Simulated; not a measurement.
# AlN (P6_3mc): Zn_Al-H, q = 0, part 2 of 2

How does the lattice of AlN (P6_3mc) respond to Zn_Al-H at charge 0, and which states lie at the filling edge? The model is a cell of 96 host atoms with 1 Zn put on a site of the host and 1 H added.

Plane-wave PAW DFT, r2SCAN; relaxation and single points of a defect supercell.

So far. Step 2 (Relaxation, r2SCAN): Neighbours of the added atoms: H97: N82 1.01, Zn77 1.78, Al73 2.21 Å.

### 3. Single point

Level of this step: plane-wave PAW DFT, r2SCAN; single point of a neutral defect supercell on the structure relaxed with r2SCAN.

This run also reports how far each state near the gap is spread.

q0.point/input.yaml

```yaml
crystal:
  checkpoint: "../q0.relax_smeared.run"
  host: checkpoint
basis:
  ecutwfc: 500
  xc_grid: 2
hamiltonian:
  xc: r2scan
kpoints:
  mp_grid: { grid: [1, 1, 1] }
scf:
  occupations: { method: fermi_dirac, width: 0.01 }
  max_iter: 80
output:
  forces: true
  eigenvalues: true
  charged_corrections:
    epsilon: [4.5, 4.5, 4.73]
    static_epsilon: [8.21, 8.21, 9.77]
    defect_position: [0.666667, 0.666667, 0.498591]
  eigenstates: { localisation: true }
  populations: true
  band_densities: [{ bands: [v1, v1] }, { bands: [c1, c1] }]
  write_density: true
  write_potential: true
  volumetric_format: npy
checkpoint:
  read: "../q0.relax_smeared.run"
  write: "../q0.point.run"
  compress: false
  write_wavefunctions: false
  write_every: 100000
```

On the command line:

```
$ dft run input.yaml --threads 4 --pin off --max-ram 8478MiB --backend cpu --events-out ev --progress --plain --runs-dir out
```

Numbers of over 12 decimals in the logs are rounded to 6 here.

Log:

```text
[...]
crystal.checkpoint: the structure is that of <dir>, a `relax` run, at its step 20: its result, under r2scan at a charge of 0 e; 97 atoms read, 0 with a starting moment; crystal.structure_sha256 for this input is
[...]
Crystal: 97 atoms, lattice volume = 998.726 Å³
Basis set: ecut = 500 eV, 25387 PW (Γ), exchange–correlation on 160×160×150 points (8 copies of the dense FFT grid, shifted against one another)
Bands: 294, of which v1, the nominal top of the filled ones, is band 197 counted from 1 (196 counted from 0)
Symmetry: 1 space group operations
[...]
k-points: 1
[...]
SCF iter   1: F=—  HF=-47364.329067 eV  |F-HF|=—  |Δ(HF+E_count)|=         —  Δρ=9.25e-7  dr2=5.63e-9  dr2_τ=2.22e-10  ethr=4.52e-12  ⟨swp⟩=4.0  Hψ=687  notcnv=0
[...]
SCF iter   2: F=-47364.329067 eV  HF=-47364.329067 eV  |F-HF|=2.47e-10  |Δ(HF+E_count)|=  7.64e-10  Δρ=5.20e-7  dr2=1.94e-9  dr2_τ=6.83e-11  ethr=1.43e-12  ⟨swp⟩=7.0  Hψ=1329  notcnv=0
SCF 1 converged in 2 iterations: F = -47364.329067 eV  dr2 = 1.94e-9
[...]
SCF converged after 2 iterations
Free energy (F): -47364.329067 eV
[...]
Internal energy: -47364.329067 eV  (E = F + TS)
E sigma→0 (E₀):  -47364.329067 eV
Fermi energy:    9.461244 eV
[...]
--- Forces (eV/Å), atoms counted from 1 ---
  atom   1  Al     0.00003182    -0.00001860     0.00026002
  atom   2  Al    -0.00001251    -0.00013305     0.00027639
  [... 71 atoms left out ...]
  atom  74  Al     0.00011949     0.00005144    -0.00006648
  atom  75  Al     0.00019545    -0.00022411     0.00024274
  [... 1 atom left out ...]
  atom  77  Zn     0.00086563     0.00113024     0.00102489
  [... 2 atoms left out ...]
  atom  80  N     -0.00006990     0.00021307     0.00053002
  [... 1 atom left out ...]
  atom  82  N     -0.00025423    -0.00092489    -0.00000562
  atom  83  N     -0.00002086    -0.00025886     0.00033850
  atom  84  N     -0.00014465     0.00004743     0.00048002
  atom  85  Al     0.00014046     0.00000709     0.00039866
  [... 6 atoms left out ...]
  atom  92  N      0.00005849     0.00021068     0.00020439
  [... 4 atoms left out ...]
  atom  97  H     -0.00014438    -0.00070449     0.00018362
  max |Σ_I F_I| component: 3.64e-2 eV/Å
--- Band table (eV) ---
[...]
--- Löwdin populations: 97 sites ---
  site symbol       q [e]
     0     Al      1.8440
     1     Al      1.8435
  [... 71 atoms left out ...]
    73     Al      1.8626
    74     Al      1.8596
  [... 1 atom left out ...]
    76     Zn     10.5036
  [... 2 atoms left out ...]
    79      N      6.0822
  [... 1 atom left out ...]
    81      N      5.9625
    82      N      6.1853
    83      N      6.1903
    84     Al      1.8601
  [... 6 atoms left out ...]
    91      N      6.1859
  [... 4 atoms left out ...]
    96      H      0.7940
  spilling = 0.008828 (of n_electrons = 394.000000)
--- Band densities, each state counted as filled ---
  window                                       electrons  max residual (eV)  cut levels
  bands: [v1, v1]                               2.000000             1.9e-9           0
  bands: [c1, c1]                               2.000000             2.9e-5           0
```

Wall time 11 s (4 threads of Intel Xeon Platinum 8259CL at 2.50GHz (Skylake/Cascade Lake), shared host); peak memory 1.6 GiB.

From eigenstates.tsv, first k-point; energies on the run's zero. The participation number counts the atoms that a state is spread over, of 97; bands count from 0.

```tsv
spin	band	energy (eV)	occupation	participation	largest share on	share
both	191	6.454	2.00	38.6	N55	0.06
both	192	6.640	2.00	41.7	N84	0.06
both	193	6.706	2.00	42.4	N92	0.09
both	194	6.795	2.00	48.7	N92	0.05
both	195	6.948	2.00	13.6	N84	0.17
both	196	7.111	2.00	24.0	N92	0.13
both	197	11.812	0.00	91.5	Zn77	0.02
both	198	12.465	0.00	27.4	Zn77	0.14
both	199	12.708	0.00	86.9	Al29	0.02
both	200	12.772	0.00	73.1	Al30	0.03
both	201	12.888	0.00	74.5	Zn77	0.04
```

Under r2SCAN at the zone centre alone, the highest filled state is spread over 24 of 97 atoms, and the lowest empty one, 4.70 eV above it, is spread over 91 of 97 atoms.

Löwdin populations of the atoms near the centre, and their excess over far atoms of the same element, which can also hold differences between inequivalent host sites (the log counts sites from 0):

```tsv
atom	distance from the centre (Å)	electrons	excess
Zn77	0.56	10.504	-
H97	1.22	0.794	-
N83	2.00	6.185	0.102
N84	2.05	6.190	0.107
N92	2.09	6.186	0.103
N82	2.15	5.963	-0.121
Al74	3.07	1.863	0.016
N80	3.07	6.082	-0.001
```

Smooth density of the highest filled band in the ac plane at fractional y = 0.667, through the centre, with atoms of Al and N and Zn and H within 0.45 Å of it.

Values in Å⁻³, 13 rows by 16 columns, each cell a mean:
```
0.03 0.00 0.00 0.00 0.00 0.00 0.00 0.03 0.04 0.00 0.00 0.00 0.00 0.00 0.00 0.02
0.03 0.00 0.00 0.00 0.00 0.00 0.00 0.01 0.03 0.00 0.00 0.00 0.00 0.00 0.00 0.01
0.00 0.00 0.00 0.00 0.00 0.00 0.00 0.00 0.00 0.01 0.07 0.05 0.00 0.00 0.00 0.00
0.00 0.00 0.01 0.01 0.00 0.00 0.00 0.00 0.00 0.01 0.18 0.08 0.00 0.00 0.00 0.00
0.00 0.00 0.01 0.01 0.00 0.00 0.00 0.00 0.00 0.02 0.14 0.08 0.01 0.00 0.00 0.00
0.00 0.00 0.00 0.00 0.00 0.00 0.00 0.00 0.00 0.00 0.01 0.09 0.01 0.00 0.00 0.00
0.01 0.00 0.00 0.00 0.00 0.00 0.00 0.01 0.00 0.00 0.00 0.14 0.03 0.00 0.00 0.01
0.02 0.00 0.00 0.00 0.00 0.00 0.00 0.01 0.01 0.00 0.00 0.01 0.01 0.00 0.00 0.01
0.01 0.00 0.00 0.00 0.00 0.00 0.00 0.01 0.00 0.00 0.00 0.00 0.00 0.00 0.00 0.00
0.00 0.00 0.00 0.00 0.00 0.00 0.00 0.00 0.00 0.00 0.01 0.00 0.00 0.00 0.00 0.00
0.00 0.00 0.01 0.00 0.00 0.00 0.00 0.00 0.00 0.00 0.01 0.00 0.00 0.00 0.00 0.00
0.00 0.00 0.00 0.00 0.00 0.00 0.00 0.00 0.00 0.00 0.01 0.00 0.00 0.00 0.00 0.00
0.01 0.00 0.00 0.00 0.00 0.00 0.00 0.01 0.01 0.00 0.00 0.00 0.00 0.00 0.00 0.01
```
Columns run along a (10.8 Å), rows up along c (10.0 Å). Atoms in or near the plane, at fractional coordinates: Al at (0.00, 0.25), Al at (0.17, 0.50), N at (0.17, 0.19), N at (0.00, 0.44), Al at (0.00, 0.75), Al at (0.17, 0.00), N at (0.17, 0.69), N at (0.00, 0.94), Al at (0.50, 0.24), Zn at (0.72, 0.52), N at (0.66, 0.19), N at (0.48, 0.43), Al at (0.50, 0.75), Al at (0.67, 0.00) and more.

Smooth density of the lowest empty band in the ac plane at fractional y = 0.667, through the centre, with atoms of Al and N and Zn and H within 0.45 Å of it.

Ten steps, logarithmic in the rise over the least value, from '0' (0.000 Å⁻³) to '9' (0.065 Å⁻³), each cell a mean:
```
752011223332136752112223332136
762122222332146762133333332146
531233323333124531234333333124
111222233343311112333334443311
122211123444331122222234444432
111133213344331111110113444331
110366521333322111477621333322
221467521232223321589731333222
321245312333333332256412333333
222111123333333344333323444332
112211234443321234555653444321
320111233443213314655763443213
752011223332148854665554432136
762123333332118973566554332146
531233333333204742455443332124
112223333444321112343333333211
122211133444432122211223443321
111133213444432121134212333321
110367522333321111467511333222
321467621333332221477521232223
331245312333333321244312333333
322111123343333322111123333333
112211234444321112221234443321
321111233443212321111233333213
```
Columns run along a (10.8 Å), rows up along c (10.0 Å). Atoms in or near the plane, at fractional coordinates: Al at (0.00, 0.25), Al at (0.17, 0.50), N at (0.17, 0.19), N at (0.00, 0.44), Al at (0.00, 0.75), Al at (0.17, 0.00), N at (0.17, 0.69), N at (0.00, 0.94), Al at (0.50, 0.24), Zn at (0.72, 0.52), N at (0.66, 0.19), N at (0.48, 0.43), Al at (0.50, 0.75), Al at (0.67, 0.00) and more.

Valence density in the ac plane at fractional y = 0.667, through the centre, with atoms of Al and N and Zn and H within 0.45 Å of it. It is the smooth field of the valence electrons, not physical close to the nuclei.

Ten steps, logarithmic in the rise over the least value, from '0' (0 e/Å³) to '9' (30 e/Å³), each cell a mean:
```
542100000000135542100000000134
543100000000135542100000000135
432100000000124432000000000124
211000000000012211000000000012
000011100000000001112110000000
001233210000000001244320000000
002345421000000002355421000000
002355421000000001345421000000
001244310000000001133210000000
000122110000000000012331000000
110000000000000000025873100001
321000000000122211127984100123
542100000000244432113542000134
543100000001245543101110000135
432100000000245431000000000124
211000000000123210000000000012
000111100000011100011000000000
001233210000000001233210000000
002345421000000002355421000000
002355421000000012355421000000
001244310000000001244310000000
000122110000000000122110000000
110000000000001110000000000001
321000000000123321000000000122
```
Columns run along a (10.8 Å), rows up along c (10.0 Å). Atoms in or near the plane, at fractional coordinates: Al at (0.00, 0.25), Al at (0.17, 0.50), N at (0.17, 0.19), N at (0.00, 0.44), Al at (0.00, 0.75), Al at (0.17, 0.00), N at (0.17, 0.69), N at (0.00, 0.94), Al at (0.50, 0.24), Zn at (0.72, 0.52), N at (0.66, 0.19), N at (0.48, 0.43), Al at (0.50, 0.75), Al at (0.67, 0.00) and more.

### 4. A twin run

The first relaxation is repeated from undisplaced atoms, with a change in its input.

q0.try0/input.yaml

```yaml
crystal:
  lattice:
    - [4.66011046, 2.69051603, 0.0]
    - [-4.66011046, 2.69051603, 0.0]
    - [0.0, 0.0, 4.97845463]
  atoms:
    - { symbol: Al, position: [0.0, 0.33333333, 0.49718242] }
    - { symbol: Al, position: [0.33333333, 0.0, 0.49718242] }
    - { symbol: Al, position: [0.66666667, 0.66666667, 0.49718242] }
    - { symbol: Al, position: [0.0, 0.66666667, 0.99718242] }
    - { symbol: Al, position: [0.33333333, 0.33333333, 0.99718242] }
    - { symbol: Al, position: [0.66666667, 0.0, 0.99718242] }
    - { symbol: "N", position: [0.0, 0.66666667, 0.37881758] }
    - { symbol: "N", position: [0.33333333, 0.33333333, 0.37881758] }
    - { symbol: "N", position: [0.66666667, 0.0, 0.37881758] }
    - { symbol: "N", position: [0.0, 0.33333333, 0.87881758] }
    - { symbol: "N", position: [0.33333333, 0.0, 0.87881758] }
    - { symbol: "N", position: [0.66666667, 0.66666667, 0.87881758] }
  supercell: [2, 2, 2]
  defects:
    - { substitution: { at: 76, symbol: Zn } }
    - { interstitial: { symbol: H, position: [0.590757, 0.666667, 0.471628] } }
basis:
  ecutwfc: 500
  xc_grid: 2
hamiltonian:
  xc: r2scan
kpoints:
  mp_grid: { grid: [1, 1, 1] }
scf:
  occupations: { method: fermi_dirac, width: 0.01 }
  max_iter: 80
output:
  forces: true
  charged_corrections:
    epsilon: [4.5, 4.5, 4.73]
    static_epsilon: [8.21, 8.21, 9.77]
    defect_position: [0.666667, 0.666667, 0.498591]
relax:
  f_tol: 0.01
  max_steps: 40
  escape_saddle: false
```

Log:

```text
[...]
Warning: the atoms were moved onto the symmetric positions of the space group found under crystal.symmetry.tolerance 1.0e-5 (fractional; [...]
[...]
Crystal: 97 atoms, lattice volume = 998.726 Å³
Basis set: ecut = 500 eV, 25387 PW (Γ), exchange–correlation on 160×160×150 points (8 copies of the dense FFT grid, shifted against one another)
Bands: 294, of which v1, the nominal top of the filled ones, is band 197 counted from 1 (196 counted from 0)
Symmetry: 2 space group operations
[...]
k-points: 1
[...]
SCF iter   1: F=—  HF=-47349.784745 eV  |F-HF|=—  |Δ(HF+E_count)|=         —  Δρ=1.11e-2  dr2=9.81e-1  dr2_τ=7.71e0  ethr=1.77e-3  ⟨swp⟩=6.0  Hψ=1353  notcnv=0  defer=43
[...]
SCF iter   3: F=—  HF=-47353.083480 eV  |F-HF|=—  |Δ(HF+E_count)|=   2.98e-2  Δρ=3.45e-3  dr2=5.96e-2  dr2_τ=3.67e-3  ethr=6.47e-5  ⟨swp⟩=3.0  Hψ=470  notcnv=0  defer=22
automatic band count: iteration 3 solves 228 bands in place of 294: the levels show a gap, and the empty bands left out lie too high to hold charge; the band table lists the bands solved (type scf.n_extra_bands for more)
SCF iter   4: F=—  HF=-47353.062509 eV  |F-HF|=—  |Δ(HF+E_count)|=   2.10e-2  Δρ=7.03e-4  dr2=2.93e-3  dr2_τ=5.08e-4  ethr=1.51e-5  ⟨swp⟩=3.0  Hψ=627  notcnv=0  defer=22
[...]
SCF iter   8: F=-47353.062583 eV  HF=-47353.062583 eV  |F-HF|=1.30e-8  |Δ(HF+E_count)|=   1.56e-7  Δρ=6.48e-6  dr2=3.30e-7  dr2_τ=3.70e-8  ethr=6.35e-10  ⟨swp⟩=4.0  Hψ=680  notcnv=0
SCF 1 converged in 8 iterations: F = -47353.062583 eV  dr2 = 3.30e-7
[...]
relax step   1: F+E_penalty+E_count = -47353.06258258 eV  Δ(F+E_penalty+E_count) = +0.000e0 eV  max|allowed force component| = 4.001e1 eV/Å  Δτ_max = 0.0000 Å  (8 SCF iters, dr2 threshold 2.50e-6 eV, accepted)
[...]
relax step   2: F+E_penalty+E_count = -47360.33213700 eV  Δ(F+E_penalty+E_count) = -7.270e0 eV  max|allowed force component| = 1.552e1 eV/Å  Δτ_max = 0.1469 Å  (6 SCF iters, dr2 threshold 1.00e-4 eV, accepted)
[...]
relax step   5: F+E_penalty+E_count = -47364.29878097 eV  Δ(F+E_penalty+E_count) = -1.935e-1 eV  max|allowed force component| = 2.544e-1 eV/Å  Δτ_max = 0.1939 Å  (6 SCF iters, dr2 threshold 1.00e-4 eV, accepted)
[...]
relax step  10: F+E_penalty+E_count = -47364.32679923 eV  Δ(F+E_penalty+E_count) = -1.109e-3 eV  max|allowed force component| = 3.012e-2 eV/Å  Δτ_max = 0.0478 Å  (5 SCF iters, dr2 threshold 1.30e-5 eV, accepted)
[...]
relax step  11: F+E_penalty+E_count = -47364.32691698 eV  Δ(F+E_penalty+E_count) = -1.177e-4 eV  max|allowed force component| = 4.258e-3 eV/Å  Δτ_max = 0.0031 Å  (5 SCF iters, accepted)
NSCF: frozen V_eff on 1 k-points
[...]
SCF 12 converged in 2 iterations: F = -47364.326917 eV  dr2 = 1.05e-8
[...]
SCF converged after 2 iterations
Free energy (F): -47364.326917 eV
[...]
Internal energy: -47364.326917 eV  (E = F + TS)
E sigma→0 (E₀):  -47364.326917 eV
Fermi energy:    9.458992 eV
[...]
--- Forces (eV/Å), atoms counted from 1 ---
  atom   1  Al     0.00050425    -0.00046953     0.00016108
  atom   2  Al    -0.00036447    -0.00159207     0.00019860
  [... 70 atoms left out ...]
  atom  73  Al     0.00075860     0.00043798    -0.00317010
  [... 1 atom left out ...]
  atom  75  Al     0.00122536    -0.00324608    -0.00034942
  [... 1 atom left out ...]
  atom  77  Zn     0.00026942     0.00015555    -0.00131699
  [... 4 atoms left out ...]
  atom  82  N      0.00344443     0.00198864     0.00041802
  atom  83  N     -0.00048498     0.00037420     0.00236874
  atom  84  N      0.00008158    -0.00060710     0.00236874
  atom  85  Al    -0.00097309    -0.00056181    -0.00000884
  [... 1 atom left out ...]
  atom  87  Al    -0.00012969    -0.00007919     0.00090200
  [... 4 atoms left out ...]
  atom  92  N      0.00085410     0.00049312     0.00051802
  [... 4 atoms left out ...]
  atom  97  H     -0.00276893    -0.00159864    -0.00086173
  max |Σ_I F_I| component: 3.50e-2 eV/Å
--- Band table (eV) ---
[...]
--- Relaxed structure (11 steps of the walk, 11 accepted, 0 SCFs on fresh bases) ---
  F+E_penalty+E_count = -47364.32691698 eV   max|allowed force component| = 4.258e-3 eV/Å
  atoms:
    - { symbol: Al, position: [-0.000463, 0.166579, 0.248952] }
    - { symbol: Al, position: [0.166781, 0.000471, 0.248195] }
    [... 70 atoms left out ...]
    - { symbol: Al, position: [0.494935, 0.666667, 0.236982] }
    [... 1 atom left out ...]
    - { symbol: Al, position: [0.833368, 0.833688, 0.248493] }
    [... 1 atom left out ...]
    - { symbol: Zn, position: [0.716633, 0.666667, 0.522317] }
    [... 4 atoms left out ...]
    - { symbol: N, position: [0.476293, 0.666667, 0.427691] }
    - { symbol: N, position: [0.668266, 0.488312, 0.435732] }
    - { symbol: N, position: [0.846621, 0.845021, 0.435732] }
    - { symbol: Al, position: [0.500153, 0.666667, 0.750558] }
    [... 1 atom left out ...]
    - { symbol: Al, position: [0.835355, 0.835847, 0.754189] }
    [... 4 atoms left out ...]
    - { symbol: N, position: [0.668184, 0.666667, 0.708391] }
    [... 4 atoms left out ...]
    - { symbol: H, position: [0.568683, 0.666667, 0.445194] }
```

Wall time 1.9 min (4 threads); peak memory 1.7 GiB.

The change under test: symmetric start. Keys that steer the run, such as step limits, occupations and the start, can differ too, as the input shows.

Relaxation path:

```tsv
step	energy less that of the first step (eV)	largest force component (eV/Å)
1	0.0000	40.0088
2	-7.2696	15.5199
3	-9.8264	6.7208
4	-11.0427	1.9049
5	-11.2362	0.2544
6	-11.2514	0.4030
7	-11.2603	0.0342
8	-11.2611	0.0349
9	-11.2631	0.1138
10	-11.2642	0.0301
11	-11.2643	0.0043
```

The run keeps the 2 symmetry operations that it works with, so distortions that break them were not tested.

The atoms that moved most (Å):

```tsv
atom	dx	dy	dz	length
Zn77	0.466	0.269	0.236	0.587
H97	-0.206	-0.119	-0.263	0.355
N82	-0.221	-0.128	-0.117	0.281
N92	0.014	0.008	0.189	0.190
N84	0.015	0.134	-0.037	0.140
N83	0.124	-0.054	-0.037	0.140
Al73	-0.047	-0.027	-0.116	0.128
Al76	-0.067	0.013	0.009	0.069
```

With the change (symmetric start) the relaxation ends 0.002 eV above the first, level with it.

From the caveats of place-levels on the r2SCAN run of this state at the zone centre alone, each cut to its opening words:

- charge 0: its only k-point is the zone centre, where a defect's energies can be off by tenths of an eV or more
- charge 0: its displacements don't fall off away from the defect: farther atoms stand 0.011 Å off the host's places

The relaxation ends 116 meV an atom lower, with a largest force component of 0.0043 eV/Å.

### 5. Results

* charge: 0
* total moment: none, the run has no spin polarisation
* energy gained in the first finished relaxation of this state as set up: 14.06 eV, from the start as set up
* largest displacement from the places given at the start: 0.56 Å
* atoms nearest to the centre: Zn 0.56, H 1.22, N 2.00, N 2.05, N 2.09, N 2.15 Å
* highest filled state at the first k-point: spread over 24 of 97 atoms
* lowest empty state at the first k-point: 4.70 eV above it, spread over 91 of 97 atoms

**Reading.** At charge 0 the cell relaxes by 14.06 eV from its start (a figure that depends in part on that start) in its first finished relaxation; after the last one (r2SCAN) atoms stand up to 0.56 Å from the places given at the start; at the first k-point the highest filled state is spread over 24 of 97 atoms and the lowest empty one lies 4.70 eV above it. place-levels (r2SCAN) holds charge 0 at 0 μB. The energy fell by 14.057 eV from the randomly displaced start; against the sites as typed, Zn77 ends farthest off, by 0.56 Å. With the change (symmetric start) the relaxation ends 0.002 eV above the first, level with it. Limits: sampling at the zone centre alone can move energies of charged and open-shell states by tenths of an eV or more in cells of this size; r2SCAN makes the gap too small and tends to spread out bound carriers.

[Logs are printed without paths, hosts, clocks, repeated set-up lines and the standing remarks that a program may print on its own settings, such as how far it seeks lower states.]

[Hosts, paths, dates, database ids (printed as entryN), source tags and the programs' standing remarks are cut or masked in the printed files.]

[A defect's name tells the site on which it was built; relaxed atoms can leave that site.]

[For some hosts the program warned that the k-mesh of the response run may be too coarse for force constants and the static dielectric constant; such warnings are not shown here.]
